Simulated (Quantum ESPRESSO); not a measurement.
# Band extrema and thermoelectric coefficients of CdBr2

Wanted: the gap, valleys, effective masses and constant-relaxation-time transport of CdBr2.

Program: Quantum ESPRESSO 7.5. Level of theory: DFT LDA, scalar-relativistic, plane waves, GBRV ultrasoft pseudopotentials. Results are calculated unless marked as measured.

The database entry behind the starting cell has ideal inner coordinates that were not refined, so it need not match the best structure at ambient conditions.

## Step 1: Starting point

The structure is trigonal, space group R-3m (No. 166). The conventional cell has a = 3.950 Å, b = 3.950 Å, c = 18.670 Å, α = 90.00°, β = 90.00°, γ = 120.00°. Cd has 6 Br at 2.76 Å nearest. Nearest to Br lie 3 Cd at 2.76 Å. Farther neighbours and most contacts between anions are not listed.

Structure file:

```cif
data_structure
_symmetry_space_group_name_H-M 'R-3m:H'
_symmetry_Int_Tables_number 166
_cell_length_a 3.9500
_cell_length_b 3.9500
_cell_length_c 18.6700
_cell_angle_alpha 90.000
_cell_angle_beta 90.000
_cell_angle_gamma 120.000
_cell_volume 252.27
loop_
_atom_site_label
_atom_site_type_symbol
_atom_site_symmetry_multiplicity
_atom_site_Wyckoff_symbol
_atom_site_fract_x
_atom_site_fract_y
_atom_site_fract_z
_atom_site_occupancy
Cd1 Cd 3 a 0.00000 0.00000 0.00000 1
Br1 Br 6 c 0.33333 0.66667 0.91667 1
```

## Step 2: A first look on a coarse mesh

A coarse mesh with broad smearing shows cheaply whether there is a gap and how far the cell is from rest. The later settings follow from it.

Contents of probe.in:

```
&CONTROL
  calculation = 'scf'
  prefix      = 'x'
  outdir      = './tmp'
  pseudo_dir  = './pseudo'
  tprnfor     = .true.
  tstress     = .true.
  verbosity   = 'high'
/
&SYSTEM
  ibrav       = 0
  nat         = 3
  ntyp        = 2
  ecutwfc     = 40.0
  ecutrho     = 240.0
  occupations = 'smearing'
  smearing    = 'gaussian'
  degauss     = 0.01
/
&ELECTRONS
  conv_thr         = 1.0d-07
  mixing_beta      = 0.7
  electron_maxstep = 100
/
ATOMIC_SPECIES
 Cd    112.4140  Cd.upf
 Br     79.9040  Br.upf
CELL_PARAMETERS angstrom
     1.975000142    1.140266864    6.223333000
    -1.975000142    1.140266864    6.223333000
     0.000000000   -2.280533727    6.223333000
ATOMIC_POSITIONS crystal
 Cd     0.000000000   0.000000000   0.000000000
 Br     0.250000000   0.250000000   0.250000000
 Br     0.750000000   0.750000000   0.750000000
K_POINTS automatic
 6 6 6 0 0 0
```

The run is started by

```sh
$ OMP_NUM_THREADS=1 mpirun -n 4 pw.x -nk 4 -in probe.in > probe.out
```

Log:

```text
Program PWSCF v.7.5

     This program is part of the open-source Quantum ESPRESSO suite
     for quantum simulation of materials; please cite
         "P. Giannozzi et al., J. Phys.:Condens. Matter 21 395502 (2009);
         "P. Giannozzi et al., J. Phys.:Condens. Matter 29 465901 (2017);
         "P. Giannozzi et al., J. Chem. Phys. 152 154105 (2020);
     in publications or presentations arising from this work. More details at

     Message from routine setup:
     using ibrav=0 with symmetry is DISCOURAGED, use correct ibrav instead

     G-vector sticks info
     --------------------
     sticks:   dense  smooth     PW     G-vecs:    dense   smooth      PW
     Sum        1705    1131    363                35697    19337    3519

     Using Slab Decomposition

     bravais-lattice index     =            0
     lattice parameter (alat)  =      12.5252  a.u.
     unit-cell volume          =     567.4721 (a.u.)^3
     number of atoms/cell      =            3
     number of atomic types    =            2
     number of electrons       =        26.00
     number of Kohn-Sham states=           17
     kinetic-energy cutoff     =      40.0000  Ry
     charge density cutoff     =     240.0000  Ry
     scf convergence threshold =      1.0E-07
     mixing beta               =       0.7000
     number of iterations used =            8  plain     mixing
     Exchange-correlation=  SLA  PZ   NOGX NOGC
                           (   1   1   0   0   0   0   0)

     celldm(1)=  12.525151  celldm(2)=   0.000000  celldm(3)=   0.000000
     celldm(4)=   0.000000  celldm(5)=   0.000000  celldm(6)=   0.000000

     crystal axes: (cart. coord. in units of alat)
               a(1) = (   0.297977   0.172037   0.938942 )
               a(2) = (  -0.297977   0.172037   0.938942 )
               a(3) = (   0.000000  -0.344074   0.938942 )

     reciprocal axes: (cart. coord. in units 2 pi/alat)
               b(1) = (  1.677981  0.968783  0.355009 )
               b(2) = ( -1.677981  0.968783  0.355009 )
               b(3) = (  0.000000 -1.937565  0.355009 )

     PseudoPot. # 1 for Cd read from file:
     ./pseudo/Cd.upf
     Pseudo is Ultrasoft + core correction, Zval = 12.0
     Using radial grid of  889 points,  6 beta functions with:
                l(1) =   0
                l(2) =   0
                l(3) =   1
                l(4) =   1
                l(5) =   2
                l(6) =   2
     Q(r) pseudized with  6 coefficients,  rinner =    1.000   1.000   1.000
                                                       1.000   1.000

     PseudoPot. # 2 for Br read from file:
     ./pseudo/Br.upf
     Pseudo is Ultrasoft + core correction, Zval =  7.0
     Using radial grid of  879 points,  6 beta functions with:
                l(1) =   0
                l(2) =   0
                l(3) =   1
                l(4) =   1
                l(5) =   2
                l(6) =   2
     Q(r) pseudized with  8 coefficients,  rinner =    1.100   1.100   1.100
                                                       1.100   1.100

     atomic species   valence    mass     pseudopotential
     Cd               12.00   112.41400     Cd( 1.00)
     Br                7.00    79.90400     Br( 1.00)

     12 Sym. Ops., with inversion, found

                                    s                        frac. trans.

      isym =  1     identity

 cryst.   s( 1) = (     1          0          0      )
                  (     0          1          0      )
                  (     0          0          1      )

 cart.    s( 1) = (  1.0000000  0.0000000  0.0000000 )
                  (  0.0000000  1.0000000 -0.0000000 )
                  (  0.0000000  0.0000000  1.0000000 )

      isym =  2     180 deg rotation - cart. axis [1,0,0]

 cryst.   s( 2) = (     0         -1          0      )
                  (    -1          0          0      )
                  (     0          0         -1      )

 cart.    s( 2) = (  1.0000000 -0.0000000 -0.0000000 )
                  (  0.0000000 -1.0000000  0.0000000 )
                  (  0.0000000 -0.0000000 -1.0000000 )

      isym =  3     120 deg rotation - cryst. axis [0,0,1]

 cryst.   s( 3) = (     0          1          0      )
                  (     0          0          1      )
                  (     1          0          0      )

 cart.    s( 3) = ( -0.5000000 -0.8660254  0.0000000 )
                  (  0.8660254 -0.5000000  0.0000000 )
                  (  0.0000000 -0.0000000  1.0000000 )

      isym =  4     120 deg rotation - cryst. axis [0,0,-1]

 cryst.   s( 4) = (     0          0          1      )
                  (     1          0          0      )
                  (     0          1          0      )

 cart.    s( 4) = ( -0.5000000  0.8660254 -0.0000000 )
                  ( -0.8660254 -0.5000000  0.0000000 )
                  ( -0.0000000  0.0000000  1.0000000 )

      isym =  5     180 deg rotation - cryst. axis [0,1,0]

 cryst.   s( 5) = (    -1          0          0      )
[...]
cart.    s( 5) = ( -0.5000000 -0.8660254  0.0000000 )
[...]
isym =  6     180 deg rotation - cryst. axis [1,1,0]

 cryst.   s( 6) = (     0          0         -1      )
[...]
cart.    s( 6) = ( -0.5000000  0.8660254 -0.0000000 )
[...]
isym =  7     inversion

 cryst.   s( 7) = (    -1          0          0      )
[...]
cart.    s( 7) = ( -1.0000000 -0.0000000 -0.0000000 )
[...]
isym =  8     inv. 180 deg rotation - cart. axis [1,0,0]

 cryst.   s( 8) = (     0          1          0      )
[...]
cart.    s( 8) = ( -1.0000000  0.0000000  0.0000000 )
[...]
isym =  9     inv. 120 deg rotation - cryst. axis [0,0,1]

 cryst.   s( 9) = (     0         -1          0      )
[...]
cart.    s( 9) = (  0.5000000  0.8660254 -0.0000000 )
[...]
isym = 10     inv. 120 deg rotation - cryst. axis [0,0,-1]

 cryst.   s(10) = (     0          0         -1      )
[...]
cart.    s(10) = (  0.5000000 -0.8660254  0.0000000 )
[...]
isym = 11     inv. 180 deg rotation - cryst. axis [0,1,0]

 cryst.   s(11) = (     1          0          0      )
                  (     0          0          1      )
                  (     0          1          0      )

 cart.    s(11) = (  0.5000000  0.8660254 -0.0000000 )
                  (  0.8660254 -0.5000000  0.0000000 )
                  (  0.0000000  0.0000000  1.0000000 )

[...]
occupation numbers
[...]
k =-0.0000 1.2917-0.0592 (  2430 PWs)   bands (ev):

[...]
occupation numbers
[...]
k =-0.0000 0.9688-0.0000 (  2414 PWs)   bands (ev):

[...]
k =-0.0000 0.6459 0.0592 (  2425 PWs)   bands (ev):

[...]
k =-0.2797-0.1615 0.2958 (  2439 PWs)   bands (ev):

[...]
k =-0.2797 1.4532-0.0000 (  2431 PWs)   bands (ev):

[...]
k =-0.2797 1.1302 0.0592 (  2416 PWs)   bands (ev):

[...]
k =-0.2797 0.8073 0.1183 (  2414 PWs)   bands (ev):

[...]
k = 1.1187 0.6459-0.2958 (  2438 PWs)   bands (ev):

[...]
k = 1.1187 0.3229-0.2367 (  2419 PWs)   bands (ev):

[...]
k = 1.1187-0.0000-0.1775 (  2408 PWs)   bands (ev):

[...]
occupation numbers
[...]
k = 0.8390 0.4844-0.1775 (  2409 PWs)   bands (ev):

[...]
occupation numbers
[...]
k =-0.0000-0.0000 0.3550 (  2418 PWs)   bands (ev):

[...]
occupation numbers
[...]
k =-0.0000 1.6146 0.0592 (  2426 PWs)   bands (ev):

[...]
occupation numbers
[...]
k =-0.0000 1.2917 0.1183 (  2430 PWs)   bands (ev):

[...]
11.6184

     occupation numbers
[...]
0.0000

          k = 1.3983 0.8073-0.2367 (  2428 PWs)   bands (ev):

[...]
11.9315

     occupation numbers
[...]
0.0000

          k = 1.3983 0.4844-0.1775 (  2428 PWs)   bands (ev):

   -10.0546  -9.9400  -3.3989  -3.3463  -3.2011  -3.1840  -3.1110  -0.0376
     1.3837   2.1084   2.5517   2.7846   3.2401   7.6795  10.3699  10.8660
    11.3675

     occupation numbers
     1.0000   1.0000   1.0000   1.0000   1.0000   1.0000   1.0000   1.0000
     1.0000   1.0000   1.0000   1.0000   1.0000   0.0000   0.0000   0.0000
     0.0000

          k = 0.0000 0.0000-0.5325 (  2412 PWs)   bands (ev):

   -10.3221 -10.0390  -3.4771  -3.4771  -3.3085  -3.1432  -3.1432   0.5363
     1.9179   2.8995   2.8995   3.5282   3.5282   7.5266   8.6184  11.6165
    11.6165

     occupation numbers
     1.0000   1.0000   1.0000   1.0000   1.0000   1.0000   1.0000   1.0000
     1.0000   1.0000   1.0000   1.0000   1.0000   0.0000   0.0000   0.0000
     0.0000

     the Fermi energy is     4.2217 ev

!    total energy              =    -207.81686946 Ry
     estimated scf accuracy    <          7.5E-09 Ry
     smearing contrib. (-TS)   =      -0.00000000 Ry
     internal energy E=F+TS    =    -207.81686946 Ry

     The total energy is F=E-TS. E is the sum of the following terms:
     one-electron contribution =     -57.52945389 Ry
     hartree contribution      =      45.55379590 Ry
     xc contribution           =     -90.66881215 Ry
     ewald contribution        =    -105.17239933 Ry

     convergence has been achieved in   7 iterations

     negative rho (up, down):  2.112E-02 0.000E+00

     Forces acting on atoms (cartesian axes, Ry/au):

     atom    1 type  1   force =    -0.00000000    0.00000000   -0.00000000
     atom    2 type  2   force =     0.00000000   -0.00000000    0.00457227
     atom    3 type  2   force =    -0.00000000   -0.00000000   -0.00457227
     The non-local contrib.  to forces
     atom    1 type  1   force =     0.00000000    0.00000000    0.00000000
     atom    2 type  2   force =     0.00000000   -0.00000000   -0.00715108
     atom    3 type  2   force =     0.00000000   -0.00000000    0.00715108
     The ionic contribution  to forces
     atom    1 type  1   force =    -0.00000000    0.00000000    0.00000000
     atom    2 type  2   force =    -0.00000000    0.00000000   -7.81772013
     atom    3 type  2   force =     0.00000000   -0.00000000    7.81772013
     The local contribution  to forces
     atom    1 type  1   force =    -0.00000000   -0.00000000   -0.00000000
     atom    2 type  2   force =     0.00000000   -0.00000000    7.84110632
     atom    3 type  2   force =    -0.00000000    0.00000000   -7.84110632
     The core correction contribution to forces
     atom    1 type  1   force =     0.00000000    0.00000000   -0.00000000
     atom    2 type  2   force =    -0.00000000    0.00000000   -0.01171593
     atom    3 type  2   force =     0.00000000   -0.00000000    0.01171593
     The Hubbard contrib.    to forces
     atom    1 type  1   force =     0.00000000    0.00000000    0.00000000
     atom    2 type  2   force =     0.00000000    0.00000000    0.00000000
     atom    3 type  2   force =     0.00000000    0.00000000    0.00000000
     The SCF correction term to forces
     atom    1 type  1   force =     0.00000000    0.00000000   -0.00000000
     atom    2 type  2   force =    -0.00000000    0.00000000    0.00005309
     atom    3 type  2   force =     0.00000000   -0.00000000   -0.00005309

     Total force =     0.006466     Total SCF correction =     0.000075

     Computing stress (Cartesian axis) and pressure

     negative rho (up, down):  2.112E-02 0.000E+00
          total   stress  (Ry/bohr**3)                   (kbar)     P=      -12.47
  -0.00008472  -0.00000000  -0.00000000          -12.46       -0.00       -0.00
  -0.00000000  -0.00008472   0.00000000           -0.00      -12.46        0.00
  -0.00000000   0.00000000  -0.00008493           -0.00        0.00      -12.49

     kinetic stress (kbar)   7864.79     -0.00      0.00
                               -0.00   7864.79     -0.00
                                0.00     -0.00   7911.71

     local   stress (kbar)  -2203.19     -0.00     -0.00
                               -0.00  -2203.19     -0.00
                               -0.00     -0.00  13673.14

     nonloc. stress (kbar)  -2654.55      0.00      0.00
                               -0.00  -2654.55      0.00
                                0.00      0.00  -2666.57

     hartree stress (kbar)   6295.63      0.00     -0.00
                                0.00   6295.63      0.00
                               -0.00      0.00   -782.40

     exc-cor stress (kbar)  13863.22      0.00      0.00
                                0.00  13863.22      0.00
                                0.00      0.00  13863.22

     corecor stress (kbar) -17034.37     -0.00      0.00
                               -0.00 -17034.37     -0.00
                                0.00     -0.00 -17035.88

     ewald   stress (kbar)  -6144.00      0.00      0.00
                                0.00  -6144.00     -0.00
                                0.00     -0.00 -14975.71

     hubbard stress (kbar)      0.00      0.00      0.00
                                0.00      0.00      0.00
                                0.00      0.00      0.00

     DFT-D   stress (kbar)      0.00      0.00      0.00
[...]
XDM     stress (kbar)      0.00      0.00      0.00
[...]
dft-nl  stress (kbar)      0.00      0.00      0.00
                                0.00      0.00      0.00
                                0.00      0.00      0.00

     TS-vdW  stress (kbar)      0.00      0.00      0.00
                                0.00      0.00      0.00
                                0.00      0.00      0.00

     MDB     stress (kbar)      0.00      0.00      0.00
                                0.00      0.00      0.00
                                0.00      0.00      0.00

     3D-RISM stress (kbar)      0.00      0.00      0.00
                                0.00      0.00      0.00
                                0.00      0.00      0.00

     Writing all to output data dir ./tmp/x.save/ :
     XML data file, charge density, pseudopotentials, collected wavefunctions

   JOB DONE.
```

Wall time 19 s (4 MPI ranks of Arm Neoverse V1, shared host); peak memory 0.1 GiB; 74 s of CPU time.

Numbers from this step:

```
free energy                  : -2827.4926 eV
energy per atom              : -942.4975 eV
volume per atom              : 28.03 Å³
pressure                     : -1.247 GPa
gap on the ground-state mesh : 2.533 eV
```

Force by atom:

```tsv
atom	x (eV/Å)	y (eV/Å)	z (eV/Å)	size
Cd1	0.000	0.000	0.000	0.000
Br2	0.000	0.000	0.118	0.118
Br3	0.000	0.000	-0.118	0.118
```

The cell starts stretched (-1.2 GPa), and the mesh shows a gap of 2.53 eV.

(Continued in part 2 of 6.)

[Launcher and loader lines and one remark on files are left out of these logs.]

[Logs are printed without paths, hosts, clocks, repeated set-up lines and the standing remarks that a program may print on its own settings, such as how far it seeks lower states.]

[Hosts, paths, dates, database ids (printed as entryN), source tags and the programs' standing remarks are cut or masked in the printed files.]
